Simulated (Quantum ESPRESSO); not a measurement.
# AlP under biaxial strain, [001] free, part 2 of 3

How do the gap, the valleys and the masses of AlP change in a film strained to its substrate, grown along [001]? The cell was relaxed beforehand at this level; its volume lies 3.1 % over that of the starting entry.

Quantum ESPRESSO 7.5; DFT PBE, scalar-relativistic, plane waves, PseudoDojo norm-conserving pseudopotentials, table sr-pbe-0.4.1-standard.

So far, gap (eV): step 4 (band edges, strain +0 %) 1.63; step 6 (strain -0.005) 1.58; step 8 (strain 0.005) 1.57.

The database entry behind the starting cell differs from later determinations by our own check (0.1 to 0.3 % short, probably kX units), so it need not match the best structure at ambient conditions.

## (9) Cell, strain -1 %

The cell differs from the one that the last finished run ended in (c 3.913 → 3.855 Å, α 59.8 → 60.3°, β 59.8 → 60.3°, γ 60.3 → 59.3°).

scf.in reads:

```
&control
   calculation = 'scf'
   prefix = 'x'
   outdir = './tmp'
   pseudo_dir = './pseudo'
   tprnfor = .true.
   tstress = .true.
/
&system
   ibrav = 0
   nat = 2
   ntyp = 2
   ecutwfc = 44.0
   occupations = 'smearing'
   smearing = 'gaussian'
   degauss = 0.001
/
&electrons
   conv_thr = 1.0d-10
   mixing_beta = 0.7
   electron_maxstep = 100
/
ATOMIC_SPECIES
 Al     26.9815  Al.upf
 P      30.9738  P.upf
CELL_PARAMETERS angstrom
     0.000000000    2.725694531    2.779961030
     2.725694531    0.000000000    2.779961030
     2.725694531    2.725694531    0.000000000
ATOMIC_POSITIONS crystal
 Al     0.000000000   0.000000000   0.000000000
 P      0.750000000   0.750000000   0.750000000
K_POINTS automatic
 8 8 8 0 0 0
```

The run is started by

```bash
$ OMP_NUM_THREADS=1 mpirun -n 4 pw.x -nk 4 -in scf.in > scf.out
```

The log of the run:

```text
[banner, memory and clock lines left out]
Program PWSCF v.7.5

     Message from routine setup:
     using ibrav=0 with symmetry is DISCOURAGED, use correct ibrav instead

     G-vector sticks info

     bravais-lattice index     =            0
     lattice parameter (alat)  =       7.3572  a.u.
     unit-cell volume          =     278.7531 (a.u.)^3
     number of atoms/cell      =            2
     number of atomic types    =            2
[...]
Total force =     0.000000     Total SCF correction =     0.000000

     Computing stress (Cartesian axis) and pressure

          total   stress  (Ry/bohr**3)                   (kbar)     P=        8.68
   0.00008885   0.00000000  -0.00000000           13.07        0.00       -0.00
  -0.00000000   0.00008885   0.00000000           -0.00       13.07        0.00
  -0.00000000  -0.00000000  -0.00000066           -0.00       -0.00       -0.10

     XML data file, charge density, pseudopotentials, collected wavefunctions
[key lines of the parts left out:]
!    total energy              =     -18.57730244 Ry
the Fermi energy is     6.1114 ev
convergence has been achieved in   8 iterations
```

Run time: 2.9 s. Hardware: 4 MPI ranks of Arm Neoverse V1, shared host; peak memory 0.21 GiB; 11 s of CPU time.

With a free strain of +0.97 %, built into this cell, the stress on the free axis is gone.

## (10) Band edges, strain -1 %

bands.in reads:

```
&control
  verbosity = 'high'
   calculation = 'bands'
   prefix = 'x'
   outdir = './tmp'
   pseudo_dir = './pseudo'
/
&system
  nbnd = 12
   ibrav = 0
   nat = 2
   ntyp = 2
   ecutwfc = 44.0
   occupations = 'smearing'
   smearing = 'gaussian'
   degauss = 0.001
/
&electrons
  diago_full_acc = .true.
  diago_thr_init = 1.0d-9
   conv_thr = 1.0d-10
   mixing_beta = 0.7
   electron_maxstep = 100
/
ATOMIC_SPECIES
 Al     26.9815  Al.upf
 P      30.9738  P.upf
CELL_PARAMETERS angstrom
     0.000000000    2.725694531    2.779961030
     2.725694531    0.000000000    2.779961030
     2.725694531    2.725694531    0.000000000
ATOMIC_POSITIONS crystal
 Al     0.000000000   0.000000000   0.000000000
 P      0.750000000   0.750000000   0.750000000
K_POINTS crystal
 212
   0.000000000  0.500000000  0.500000000 1
   0.000000000  0.517352310  0.517352310 1
   0.017352310  0.500000000  0.517352310 1
   0.017697782  0.517697782  0.500000000 1
   0.012269936  0.512269936  0.524539873 1
  -0.012269936  0.512269936  0.500000000 1
   0.012514221  0.524784158  0.512269936 1
  -0.012514221  0.499755715  0.512269936 1
      [... 204 more points cut here ...]
```

The run is started by

```bash
$ OMP_NUM_THREADS=1 mpirun -n 4 pw.x -nk 4 -in bands.in > bands.out
```

The log of the run:

```text
[banner, memory and clock lines left out]
Program PWSCF v.7.5

     Atomic positions and unit cell read from directory:
     ./tmp/x.save/

     Message from routine setup:
     using ibrav=0 with symmetry is DISCOURAGED, use correct ibrav instead

     G-vector sticks info

     bravais-lattice index     =            0
     lattice parameter (alat)  =       7.3572  a.u.
     unit-cell volume          =     278.7531 (a.u.)^3
     number of atoms/cell      =            2
     number of atomic types    =            2
     number of electrons       =         8.00
[...]
16.7619  16.8532  17.1597  17.5252

          k = 0.7142 0.0248-0.0000 (  1362 PWs)   bands (ev):

    -4.2217  -0.3177   2.7590   2.7618   6.4861   7.3317  15.6101  15.8507
    16.5822  16.7612  17.2095  17.6495

          k = 0.7142-0.0000 0.0248 (  1370 PWs)   bands (ev):

    -4.2216  -0.3177   2.7590   2.7625   6.4857   7.3314  15.5178  15.8643
    16.5087  17.0100  17.1363  17.6702

     [... levels at further points cut ...]
          k = 0.0752 0.0180-0.0286 (  1391 PWs)   bands (ev):

    -6.4839   4.5251   4.7764   4.8354   8.3491   9.3248   9.5726   9.6147
    13.3353  13.6703  15.3321  16.8339

     XML data file, pseudopotentials, collected wavefunctions
```

Run time: 10 s. Hardware: 4 MPI ranks; peak memory 0.21 GiB; 41 s of CPU time.

Principal masses from central differences at 0.008 and 0.03 1/Å; none where several bands meet, where no mass tensor could be fitted or where the gap at the point is too small for a parabola; 0.04 and 0.08 1/Å away from Γ, extrapolated to zero step, since the plane-wave count jumps with k; further search points (duplicates, points on the flank of a listed extremum, points without a mass tensor) are left out. Band extrema:

```
      band  point   k1   k2   k3  valleys in the zone  degeneracy  E - E_VBM (eV)  direct gap there (eV)  m1 (m_e)  m2 (m_e)  m3 (m_e)  DOS mass of one valley (m_e)  conductivity mass (m_e)  non-parabolicity (1/eV)
conduction      X    0  0.5  0.5                    2           1            1.54                  3.689     0.252     0.256       0.8                         0.372                    0.329                        -
conduction      X  0.5  0.5    0                    1           1           1.642                  3.657     0.244     0.244       0.8                         0.363                    0.318                        -
   valence      Γ    0    0    0                    1           2               0                  3.122         -         -         -                             -                        -                        -
```

The gap is 1.540 eV, -85 meV against the first member of the series.

## (11) Cell, strain +1 %

The cell differs from the one that the last finished run ended in (c 3.855 → 3.933 Å, α 60.3 → 59.7°, β 60.3 → 59.7°, γ 59.3 → 60.6°; other edges change by under 0.2 %).

Changes to scf.in since step 9:

```diff
@@ -26,5 +26,5 @@
 CELL_PARAMETERS angstrom
-     0.000000000    2.725694531    2.779961030
-     2.725694531    0.000000000    2.779961030
-     2.725694531    2.725694531    0.000000000
+     0.000000000    2.780759067    2.726492568
+     2.780759067    0.000000000    2.726492568
+     2.780759067    2.780759067    0.000000000
 ATOMIC_POSITIONS crystal
```

The run is started by

```bash
$ OMP_NUM_THREADS=1 mpirun -n 4 pw.x -nk 4 -in scf.in > scf.out
```

The log of the run:

```text
[banner, memory and clock lines left out]
Program PWSCF v.7.5

     Message from routine setup:
     using ibrav=0 with symmetry is DISCOURAGED, use correct ibrav instead

     G-vector sticks info

     bravais-lattice index     =            0
     lattice parameter (alat)  =       7.3594  a.u.
     unit-cell volume          =     284.5494 (a.u.)^3
     number of atoms/cell      =            2
     number of atomic types    =            2
[...]
Total force =     0.000000     Total SCF correction =     0.000000

     Computing stress (Cartesian axis) and pressure

          total   stress  (Ry/bohr**3)                   (kbar)     P=       -8.29
  -0.00008416  -0.00000000  -0.00000000          -12.38       -0.00       -0.00
  -0.00000000  -0.00008416  -0.00000000           -0.00      -12.38       -0.00
   0.00000000   0.00000000  -0.00000076            0.00        0.00       -0.11

     XML data file, charge density, pseudopotentials, collected wavefunctions
[key lines of the parts left out:]
!    total energy              =     -18.57731412 Ry
the Fermi energy is     5.8824 ev
convergence has been achieved in   8 iterations
```

The job ended after 2.9 s (4 MPI ranks; peak memory 0.21 GiB; 11 s of CPU time).

With a free strain of -0.97 %, built into this cell, the stress on the free axis is gone.

## (12) Band edges, strain +1 %

bands.in reads:

```
&control
  verbosity = 'high'
   calculation = 'bands'
   prefix = 'x'
   outdir = './tmp'
   pseudo_dir = './pseudo'
/
&system
  nbnd = 12
   ibrav = 0
   nat = 2
   ntyp = 2
   ecutwfc = 44.0
   occupations = 'smearing'
   smearing = 'gaussian'
   degauss = 0.001
/
&electrons
  diago_full_acc = .true.
  diago_thr_init = 1.0d-9
   conv_thr = 1.0d-10
   mixing_beta = 0.7
   electron_maxstep = 100
/
ATOMIC_SPECIES
 Al     26.9815  Al.upf
 P      30.9738  P.upf
CELL_PARAMETERS angstrom
     0.000000000    2.780759067    2.726492568
     2.780759067    0.000000000    2.726492568
     2.780759067    2.780759067    0.000000000
ATOMIC_POSITIONS crystal
 Al     0.000000000   0.000000000   0.000000000
 P      0.750000000   0.750000000   0.750000000
K_POINTS crystal
 159
   0.000000000  0.500000000  0.500000000 1
   0.000000000  0.517702862  0.517702862 1
   0.017702862  0.500000000  0.517702862 1
   0.017357391  0.517357391  0.500000000 1
   0.012517814  0.512517814  0.525035628 1
  -0.012517814  0.512517814  0.500000000 1
   0.012273529  0.524791343  0.512517814 1
  -0.012273529  0.500244285  0.512517814 1
      [... 151 more points cut here ...]
```

The run is started by

```bash
$ OMP_NUM_THREADS=1 mpirun -n 4 pw.x -nk 4 -in bands.in > bands.out
```

The log of the run:

```text
[banner, memory and clock lines left out]
Program PWSCF v.7.5

     Atomic positions and unit cell read from directory:
     ./tmp/x.save/

     Message from routine setup:
     using ibrav=0 with symmetry is DISCOURAGED, use correct ibrav instead

     G-vector sticks info

     bravais-lattice index     =            0
     lattice parameter (alat)  =       7.3594  a.u.
     unit-cell volume          =     284.5494 (a.u.)^3
     number of atoms/cell      =            2
     number of atomic types    =            2
     number of electrons       =         8.00
[...]
16.2196  16.5428  16.8303  17.3113

          k = 0.7002 0.0248-0.0000 (  1404 PWs)   bands (ev):

    -4.4150  -0.5301   2.6974   2.7008   6.3995   7.2620  15.1976  15.5121
    16.0806  16.6802  16.7189  17.4495

          k = 0.7002 0.0000 0.0248 (  1404 PWs)   bands (ev):

    -4.4151  -0.5302   2.6977   2.6998   6.3999   7.2623  15.2827  15.5093
    16.1031  16.4554  16.8231  17.4245

     [... levels at further points cut ...]
          k = 0.0107-0.0107-0.0107 (  1403 PWs)   bands (ev):

    -6.6079   4.6492   4.6655   4.7483   7.6987   9.1926   9.2203   9.2214
    13.2872  13.6228  14.7635  16.6414

     XML data file, pseudopotentials, collected wavefunctions
```

Wall time 8.8 s (4 MPI ranks); peak memory 0.21 GiB.

Principal masses from central differences at 0.008 and 0.03 1/Å; none where several bands meet, where no mass tensor could be fitted or where the gap at the point is too small for a parabola; 0.04 and 0.08 1/Å away from Γ, extrapolated to zero step, since the plane-wave count jumps with k. Band extrema:

```
      band  point   k1   k2   k3  valleys in the zone  degeneracy  E - E_VBM (eV)  direct gap there (eV)  m1 (m_e)  m2 (m_e)  m3 (m_e)  DOS mass of one valley (m_e)  conductivity mass (m_e)  non-parabolicity (1/eV)
conduction      X    0  0.5  0.5                    2           1           1.618                  3.664     0.248     0.252     0.816                         0.371                    0.325                        -
conduction      X  0.5  0.5    0                    1           1           1.519                  3.698      0.26      0.26     0.827                         0.383                    0.338                        -
   valence      Γ    0    0    0                    1           1               0                  2.922     0.191     0.552     0.552                         0.388                    0.339                        -
```

The gap is 1.519 eV, -106 meV against the first member of the series.

## (13) Cell, strain -1.5 %

The cell differs from the one that the last finished run ended in (c 3.933 → 3.835 Å, α 59.7 → 60.5°, β 59.7 → 60.5°, γ 60.6 → 59.0°; other edges change by under 0.2 %).

Changes to scf.in since step 11:

```diff
@@ -26,5 +26,5 @@
 CELL_PARAMETERS angstrom
-     0.000000000    2.780759067    2.726492568
-     2.780759067    0.000000000    2.726492568
-     2.780759067    2.780759067    0.000000000
+     0.000000000    2.711928397    2.792774840
+     2.711928397    0.000000000    2.792774840
+     2.711928397    2.711928397    0.000000000
 ATOMIC_POSITIONS crystal
```

The run is started by

```bash
$ OMP_NUM_THREADS=1 mpirun -n 4 pw.x -nk 4 -in scf.in > scf.out
```

The log of the run:

```text
[banner, memory and clock lines left out]
Program PWSCF v.7.5

     Message from routine setup:
     using ibrav=0 with symmetry is DISCOURAGED, use correct ibrav instead

     G-vector sticks info

     bravais-lattice index     =            0
     lattice parameter (alat)  =       7.3564  a.u.
     unit-cell volume          =     277.2164 (a.u.)^3
     number of atoms/cell      =            2
     number of atomic types    =            2
[...]
Total force =     0.000000     Total SCF correction =     0.000000

     Computing stress (Cartesian axis) and pressure

          total   stress  (Ry/bohr**3)                   (kbar)     P=       13.32
   0.00013580  -0.00000000   0.00000000           19.98       -0.00        0.00
  -0.00000000   0.00013580   0.00000000           -0.00       19.98        0.00
   0.00000000   0.00000000   0.00000008            0.00        0.00        0.01

     XML data file, charge density, pseudopotentials, collected wavefunctions
[key lines of the parts left out:]
!    total energy              =     -18.57698594 Ry
the Fermi energy is     6.1838 ev
convergence has been achieved in   8 iterations
```

It took 2.8 s on 4 MPI ranks; peak memory 0.21 GiB; 11 s of CPU time.

With a free strain of +1.44 %, built into this cell, the stress on the free axis is gone.

## (14) Band edges, strain -1.5 %

bands.in reads:

```
&control
  verbosity = 'high'
   calculation = 'bands'
   prefix = 'x'
   outdir = './tmp'
   pseudo_dir = './pseudo'
/
&system
  nbnd = 12
   ibrav = 0
   nat = 2
   ntyp = 2
   ecutwfc = 44.0
   occupations = 'smearing'
   smearing = 'gaussian'
   degauss = 0.001
/
&electrons
  diago_full_acc = .true.
  diago_thr_init = 1.0d-9
   conv_thr = 1.0d-10
   mixing_beta = 0.7
   electron_maxstep = 100
/
ATOMIC_SPECIES
 Al     26.9815  Al.upf
 P      30.9738  P.upf
CELL_PARAMETERS angstrom
     0.000000000    2.711928397    2.792774840
     2.711928397    0.000000000    2.792774840
     2.711928397    2.711928397    0.000000000
ATOMIC_POSITIONS crystal
 Al     0.000000000   0.000000000   0.000000000
 P      0.750000000   0.750000000   0.750000000
K_POINTS crystal
 212
   0.000000000  0.500000000  0.500000000 1
   0.000000000  0.517264672  0.517264672 1
   0.017264672  0.500000000  0.517264672 1
   0.017779357  0.517779357  0.500000000 1
   0.012207967  0.512207967  0.524415934 1
  -0.012207967  0.512207967  0.500000000 1
   0.012571904  0.524779871  0.512207967 1
  -0.012571904  0.499636063  0.512207967 1
      [... 204 more points cut here ...]
```

The run is started by

```bash
$ OMP_NUM_THREADS=1 mpirun -n 4 pw.x -nk 4 -in bands.in > bands.out
```

The log of the run:

```text
[banner, memory and clock lines left out]
Program PWSCF v.7.5

     Atomic positions and unit cell read from directory:
     ./tmp/x.save/

     Message from routine setup:
     using ibrav=0 with symmetry is DISCOURAGED, use correct ibrav instead

     G-vector sticks info

     bravais-lattice index     =            0
     lattice parameter (alat)  =       7.3564  a.u.
     unit-cell volume          =     277.2164 (a.u.)^3
     number of atoms/cell      =            2
     number of atomic types    =            2
     number of electrons       =         8.00
[...]
16.8757  16.8985  17.3418  17.5538

          k = 0.7177 0.0248-0.0000 (  1348 PWs)   bands (ev):

    -4.1685  -0.2607   2.7796   2.7825   6.5126   7.3549  15.5970  15.9756
    16.7294  16.8283  17.3415  17.6679

          k = 0.7177 0.0000 0.0248 (  1354 PWs)   bands (ev):

    -4.1682  -0.2606   2.7797   2.7834   6.5120   7.3545  15.4981  15.9500
    16.6414  17.1818  17.2378  17.6957

     [... levels at further points cut ...]
          k = 0.0757 0.0185-0.0286 (  1381 PWs)   bands (ev):

    -6.4614   4.5738   4.8167   4.9022   8.4444   9.3821   9.6264   9.6944
    13.3458  13.7733  15.4267  16.7700

     XML data file, pseudopotentials, collected wavefunctions
```

It took 10 s on 4 MPI ranks; peak memory 0.21 GiB.

Principal masses from central differences at 0.008 and 0.03 1/Å; none where several bands meet, where no mass tensor could be fitted or where the gap at the point is too small for a parabola; 0.04 and 0.08 1/Å away from Γ, extrapolated to zero step, since the plane-wave count jumps with k; further search points (duplicates, points on the flank of a listed extremum, points without a mass tensor) are left out. Band extrema:

```
      band  point   k1   k2   k3  valleys in the zone  degeneracy  E - E_VBM (eV)  direct gap there (eV)  m1 (m_e)  m2 (m_e)  m3 (m_e)  DOS mass of one valley (m_e)  conductivity mass (m_e)  non-parabolicity (1/eV)
conduction      X    0  0.5  0.5                    2           1           1.496                  3.695     0.251     0.258     0.795                         0.372                    0.329                        -
conduction      X  0.5  0.5    0                    1           1            1.65                  3.647      0.24      0.24     0.798                         0.358                    0.313                        -
   valence      Γ    0    0    0                    1           2               0                  3.147         -         -         -                             -                        -                        -
```

The gap is 1.496 eV, -129 meV against the first member of the series.

## (15) Cell, strain +1.5 %

The cell differs from the one that the last finished run ended in (c 3.835 → 3.952 Å, α 60.5 → 59.5°, β 60.5 → 59.5°, γ 59.0 → 61.0°; other edges change by under 0.2 %).

Changes to scf.in since step 13:

```diff
@@ -26,5 +26,5 @@
 CELL_PARAMETERS angstrom
-     0.000000000    2.711928397    2.792774840
-     2.711928397    0.000000000    2.792774840
-     2.711928397    2.711928397    0.000000000
+     0.000000000    2.794525201    2.712614709
+     2.794525201    0.000000000    2.712614709
+     2.794525201    2.794525201    0.000000000
 ATOMIC_POSITIONS crystal
```

The run is started by

```bash
$ OMP_NUM_THREADS=1 mpirun -n 4 pw.x -nk 4 -in scf.in > scf.out
```

The log of the run:

```text
[banner, memory and clock lines left out]
Program PWSCF v.7.5

     Message from routine setup:
     using ibrav=0 with symmetry is DISCOURAGED, use correct ibrav instead

     G-vector sticks info

     bravais-lattice index     =            0
     lattice parameter (alat)  =       7.3597  a.u.
     unit-cell volume          =     285.9109 (a.u.)^3
     number of atoms/cell      =            2
     number of atomic types    =            2
[...]
Total force =     0.000000     Total SCF correction =     0.000000

     Computing stress (Cartesian axis) and pressure

          total   stress  (Ry/bohr**3)                   (kbar)     P=      -12.19
  -0.00012407   0.00000000  -0.00000000          -18.25        0.00       -0.00
  -0.00000000  -0.00012407   0.00000000           -0.00      -18.25        0.00
   0.00000000  -0.00000000  -0.00000041            0.00       -0.00       -0.06

     XML data file, charge density, pseudopotentials, collected wavefunctions
[key lines of the parts left out:]
!    total energy              =     -18.57702161 Ry
the Fermi energy is     5.8400 ev
convergence has been achieved in   8 iterations
```

Run time: 3.1 s. Hardware: 4 MPI ranks; peak memory 0.21 GiB.

With a free strain of -1.47 %, built into this cell, the stress on the free axis is gone.

(Continued in part 3 of 3.)

[Launcher and loader lines and one remark on files are left out of these logs.]

[Logs are printed without paths, hosts, clocks, repeated set-up lines and the standing remarks that a program may print on its own settings, such as how far it seeks lower states.]

[Hosts, paths, dates, database ids (printed as entryN), source tags and the programs' standing remarks are cut or masked in the printed files.]
